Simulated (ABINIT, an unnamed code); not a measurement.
# AlHO2 (Pnnm): G0W0 with ABINIT, start to end, part 3 of 3

Wanted: ground state, empty states, screening and self-energy for AlHO2 (Pnnm).

ABINIT 10.8.3; LDA and many-body steps on it, plane waves. Known limits of the many-body steps: not at the basis limit; coarse k mesh.

So far. Step 3 (Bands along the symmetry lines): The gap is 5.900 eV, as in the run before at this level. Step 4 (Empty states on the mesh, 2×2×4 mesh, 47 bands): On this mesh the gap is 5.900 eV.

**5. Screening, 2×2×4 mesh, 43 bands, screening to 98 eV**

The RPA dielectric matrix is built and inverted for each q.

This step: RPA screening on LDA, plane waves, norm-conserving pseudopotentials.

File run.abi:

```
acell 3*1.0 Angstrom
rprim 
  4.186247000000 0.000000000000 0.000000000000
  0.000000000000 4.734166000000 0.000000000000
  0.000000000000 0.000000000000 2.862746000000
ntypat 3
znucl 13 1 8
natom 8
typat 1 1 2 2 3 3 3 3
xred 
  0.500000000000 0.500000000000 0.500000000000
  0.000000000000 -0.000000000000 0.000000000000
  0.500000000000 -0.000000000000 0.500000000000
  0.000000000000 0.500000000000 0.000000000000
  0.739083000000 0.145168000000 0.500000000000
  0.260917000000 0.854832000000 0.500000000000
  0.760917000000 0.645168000000 0.000000000000
  0.239083000000 0.354832000000 0.000000000000
pp_dirpath "pseudos"
pseudos "Al.upf, H.upf, O.upf"
ecut 36
ngkpt 2 2 4
nshiftk 1
shiftk 0 0 0
kptopt 1
chksymbreak 0
istwfk *1
occopt 1
irdwfk 1
optdriver 3
nband 43
ecuteps 3.6
inclvkb 2
awtr 1
symchi 1
indata_prefix "in"
outdata_prefix "out"
tmpdata_prefix "tmp"
```

The run is started by

```console
$ OMP_NUM_THREADS=1 mpirun -n 4 abinit run.abi > log
```

Numbers of over 12 decimals in the logs are rounded to 6 here.

Output:

```text
.Version 10.8.3 of ABINIT. v10.8.2 released Aug 2026.

 Symmetries : space group Pn n m (# 58); Bravais oP (primitive ortho.)
[... echo of the input left out ...]
== DATASET  1 ==================================================================
-   mpi_nproc: 4, omp_nthreads: 1 (-1 if OMP is not activated)

--- !DatasetInfo
iteration_state: {dtset: 1, }
dimensions: {natom: 8, nkpt: 12, mband: 43, nsppol: 1, nspinor: 1, nspden: 1, mpw: 3976, }
cutoff_energies: {ecut:  36.0, pawecutdg:  -1.0, }
electrons: {nelect:   3.20000000E+01, charge:   0.00000000E+00, occopt:   1.00000000E+00, tsmear:   1.00000000E-02, }

 SCREENING: Calculation of the susceptibility and dielectric matrices

 Based on a program developped by R.W. Godby, V. Olevano, G. Onida, and L. Reining.
 Incorporated in ABINIT by V. Olevano, G.-M. Rignanese, and M. Torrent.
.Using double precision arithmetic ; gwpc =  8

[... cell and pseudopotentials left out ...]
--------------------------------------------------------------------------------

 ==== K-mesh for the wavefunctions ====
 Number of points in the irreducible wedge :    12
[... list of points left out ...]
 Together with  8 symmetry operations and time-reversal symmetry
 yields    16 points in the full Brillouin Zone.

 ==== Q-mesh for the screening function ====
 Number of points in the irreducible wedge :    12
[... list of points left out ...]
 Together with  8 symmetry operations and time-reversal symmetry
 yields    16 points in the full Brillouin Zone.

 setmesh: FFT mesh size selected  =    30x   32x   20
          total number of points  =        19200

 vcoul_init : cutoff-mode = AUXILIARY_FUNCTION
 q-points for optical limit:   1
     1)      0.000010    0.000020    0.000030

- screening: taking advantage of time-reversal symmetry
- Maximum band index for partially occupied states nbvw = 16
- Remaining bands to be divided among processors   nbcw = 27
- Number of bands treated by each node ~6

 Number of electrons calculated from density =   32.0000; Expected =   32.0000
 average of density, n =  0.083580
 r_s =    1.4188
 omega_plasma =   27.8873 [eV]

 calculating chi0 at frequencies [eV] :
  1    0.000000E+00    0.000000E+00
  2    0.000000E+00    2.788732E+01

--------------------------------------------------------------------------------
  q-point number  1        q = ( 0.000000, 0.000000, 0.000000) [r.l.u.]
--------------------------------------------------------------------------------
[... chi0 elements left out ...]
 For q-point:  0.000010 0.000020 0.000030
  dielectric constant =   3.0824
  dielectric constant without local fields =   3.2299

  Average fulfillment of the sum rule on Im[epsilon] for q-point    1 :     31.83  [%]
[... wings left out ...]
  q-point number  2        q = ( 0.500000, 0.000000, 0.000000) [r.l.u.]
--------------------------------------------------------------------------------
[... chi0 elements left out ...]
  Average fulfillment of the sum rule on Im[epsilon] for q-point    2 :     45.37  [%]

 [... 10 further q-points ...]
```

On 4 MPI ranks of Arm Neoverse N1, shared host.

Numbers from this step:

```yaml
eps_infinity_with_local_fields_on_this_mesh_along_the_program_s_q_direction: 3.082
the_same_without_local_fields: 3.230
plasma_frequency: 27.89 eV
plane_waves_in_the_screening_matrix: 125
```

Local fields lower ε∞ by 5 %. On a Γ-centred mesh this coarse the value itself is usually too large, while a short band sum pulls it down.

**6. Self-energy, 2×2×4 mesh, 43 bands, screening to 98 eV**

The self-energy is evaluated for the states that the input lists, and the levels follow from it, in one-shot runs by the linearised quasiparticle equation.

This step: G0W0 on LDA, plane waves, norm-conserving pseudopotentials.

run.abi: that of step 5 with these lines changed.

```diff
@@ -29,8 +29,15 @@
 irdwfk 1
-optdriver 3
+optdriver 4
 nband 43
+gwcalctyp 0
+ecutsigx 36
+symsigma 1
+nkptgw 1
+kptgw 
+  0.0000000000 0.0000000000 0.0000000000
+bdgw 
+  15 18
 ecuteps 3.6
-inclvkb 2
-awtr 1
-symchi 1
+irdscr 1
+ppmodel 1
 indata_prefix "in"
```

Output:

```text
.Version 10.8.3 of ABINIT. v10.8.2 released Aug 2026.

 Symmetries : space group Pn n m (# 58); Bravais oP (primitive ortho.)
[... echo of the input left out ...]
== DATASET  1 ==================================================================
-   mpi_nproc: 4, omp_nthreads: 1 (-1 if OMP is not activated)

--- !DatasetInfo
iteration_state: {dtset: 1, }
dimensions: {natom: 8, nkpt: 12, mband: 43, nsppol: 1, nspinor: 1, nspden: 1, mpw: 3976, }
cutoff_energies: {ecut:  36.0, pawecutdg:  -1.0, }
electrons: {nelect:   3.20000000E+01, charge:   0.00000000E+00, occopt:   1.00000000E+00, tsmear:   1.00000000E-02, }

 SIGMA: Calculation of the GW corrections

 Based on a program developped by R.W. Godby, V. Olevano, G. Onida, and L. Reining.
 Incorporated in ABINIT by V. Olevano, G.-M. Rignanese, and M. Torrent.
.Using double precision arithmetic ; gwpc =  8

[... cell and pseudopotentials left out ...]
--------------------------------------------------------------------------------

 ==== K-mesh for the wavefunctions ====
 Number of points in the irreducible wedge :    12
[... list of points left out ...]
 Together with  8 symmetry operations and time-reversal symmetry
 yields    16 points in the full Brillouin Zone.

 ==== Q-mesh for screening function ====
 Number of points in the irreducible wedge :    12
[... list of points left out ...]
 Together with  8 symmetry operations and time-reversal symmetry
 yields    16 points in the full Brillouin Zone.

 vcoul_init : cutoff-mode = AUXILIARY_FUNCTION
 q-points for optical limit:   1
     1)      0.000010    0.000020    0.000030
 setmesh: FFT mesh size selected  =    48x   54x   32
          total number of points  =        82944

 Number of electrons calculated from density =   32.0000; Expected =   32.0000
 average of density, n =  0.083580
 r_s =    1.4188
 omega_plasma =   27.8873 [eV]

 === KS Band Gaps ===
  >>>> For spin  1
   Minimum direct gap =   5.9000 [eV], located at k-point      :   0.0000  0.0000  0.0000
   Fundamental gap    =   5.9000 [eV], Top of valence bands at :   0.0000  0.0000  0.0000
                                       Bottom of conduction at :   0.0000  0.0000  0.0000
 SIGMA fundamental parameters:
 PLASMON POLE MODEL  1
 number of plane-waves for SigmaX                 3947
 number of plane-waves for SigmaC and W            125
 number of plane-waves for wavefunctions          3947
 number of bands                                    43
 number of independent spin polarizations            1
 number of spinorial components                      1
 number of k-points in IBZ                          12
 number of q-points in IBZ                          12
 number of symmetry operations                       8
 number of k-points in BZ                           16
 number of q-points in BZ                           16
 number of frequencies for dSigma/dE                 9
 frequency step for dSigma/dE [eV]                0.25
 number of omega for Sigma on real axis              0
 max omega for Sigma on real axis  [eV]           0.00
 zcut for avoiding poles [eV]                     0.10

 EPSILON^-1 parameters (SCR file):
 dimension of the eps^-1 matrix on file            125
 dimension of the eps^-1 matrix used               125
 number of plane-waves for wavefunctions          3947
 number of bands                                    43
 number of q-points in IBZ                          12
 number of frequencies                               2
 number of real frequencies                          1
 number of imag frequencies                          1

 matrix elements of self-energy operator (all in [eV])

 Perturbative Calculation

--- !SelfEnergy_ee
iteration_state: {dtset: 1, }
kpoint     : [   0.000,    0.000,    0.000, ]
spin       : 1
KS_gap     :    5.900
QP_gap     :    8.358
Delta_QP_KS:    2.458
data: !SigmaeeData |
     Band     E0 <VxcDFT>   SigX SigC(E0)      Z dSigC/dE  Sig(E)    E-E0       E
       15   4.397 -20.445 -25.821   4.627   0.819  -0.222 -21.058  -0.613   3.785
       16   4.444 -20.694 -25.955   4.568   0.819  -0.221 -21.262  -0.567   3.877
       17  10.344 -14.137  -8.926  -3.003   0.857  -0.167 -12.245   1.891  12.235
       18  13.181 -10.275  -4.623  -3.187   0.873  -0.146  -8.123   2.151  15.332

== END DATASET(S) ==============================================================
================================================================================

 -outvars: echo values of variables after computation  --------
           etotal      0.0000000000E+00
            nband          43
             nkpt          12
          spgroup          58
 [... the other variables as echoed above ...]

 Calculation completed.
```

Hardware: 4 MPI ranks.

Numbers from this step:

```yaml
g0w0_gap_on_the_points_computed: 8.358 eV
starting_gap_on_the_mesh: 5.900 eV
k_of_the_valence_top: 0, 0, 0
k_of_the_conduction_bottom: 0, 0, 0
z_at_the_valence_top: 0.819
z_at_the_conduction_bottom: 0.857
least_direct_g0w0_gap_on_the_computed_points: 8.358 eV
```

The gap on the mesh goes from 5.90 eV to 8.36 eV, a correction of +2.46 eV.

Limits: finite bands, cutoff and mesh; coarse k mesh. v1 is the top filled band, c1 the lowest empty one. The levels before and after the correction (eV, zero at the valence-band top of each column):

```csv
,conduction bottom,valence top
Kohn-Sham,5.90,0.00
G0W0,8.36,0.00
```

```
           level  energy (eV)
Kohn-Sham   Γ v2       -0.047
Kohn-Sham   Γ v1        0.000
Kohn-Sham   Γ c1        5.900
Kohn-Sham   Γ c2        8.737
     G0W0   Γ v2       -0.092
     G0W0   Γ v1        0.000
     G0W0   Γ c1        8.358
     G0W0   Γ c2       11.455
```

**8. Results**

* LDA gap: 5.90 eV, direct
* G0W0 gap on the mesh: 8.36 eV
* GW settings: 2×2×4 mesh, 43 bands, screening to 98 eV, Godby-Needs plasmon pole
* known limits: not at the basis limit; coarse k mesh

In words: G0W0 moves the gap on the mesh from 5.90 eV to 8.36 eV (+2.46 eV), with Z of 0.82 and 0.86 at the edges. Local fields lower the RPA ε∞ on this mesh from 3.23 to 3.08; a Γ-centred mesh this coarse tends to raise both, most where the direct gap is narrow, while a short band sum lowers them. Only 1 of the mesh's irreducible points was corrected, so a valley elsewhere could overtake. The dearest step here is «ground state». Bands and cutoff are finite, so the gap is not at the basis limit. The miss can reach some tenths of an eV and take either sign; the mesh is an error of its own. In the G0W0 run levels were corrected at 1 k point alone, so a gap called «on the mesh» is the least over those, and an edge elsewhere would be missed. The 2×2×4 mesh is coarse for this cell, which bears on the long-range parts of exchange and screening.

[Paths, hosts, dates, memory and timing lines, banners, echoed tables and standing remarks are left out of the program output.]

[Logs are printed without paths, hosts, clocks, repeated set-up lines and the standing remarks that a program may print on its own settings, such as how far it seeks lower states.]

[Runs of the session that timed out or met a known fault of the program may be left out.]

[Hosts, paths, dates, database ids (printed as entryN), source tags and the programs' standing remarks are cut or masked in the printed files.]

[G0W0 gaps are taken among the corrected bands and points alone; a level outside them can change the order at an edge.]

[Where the unnamed code stands beside ABINIT at settings called matched, ABINIT's density can come from a denser mesh and the files from another edition; pairs whose starting gaps differed by over 0.03 eV were left out, so agreement reads better than it is.]
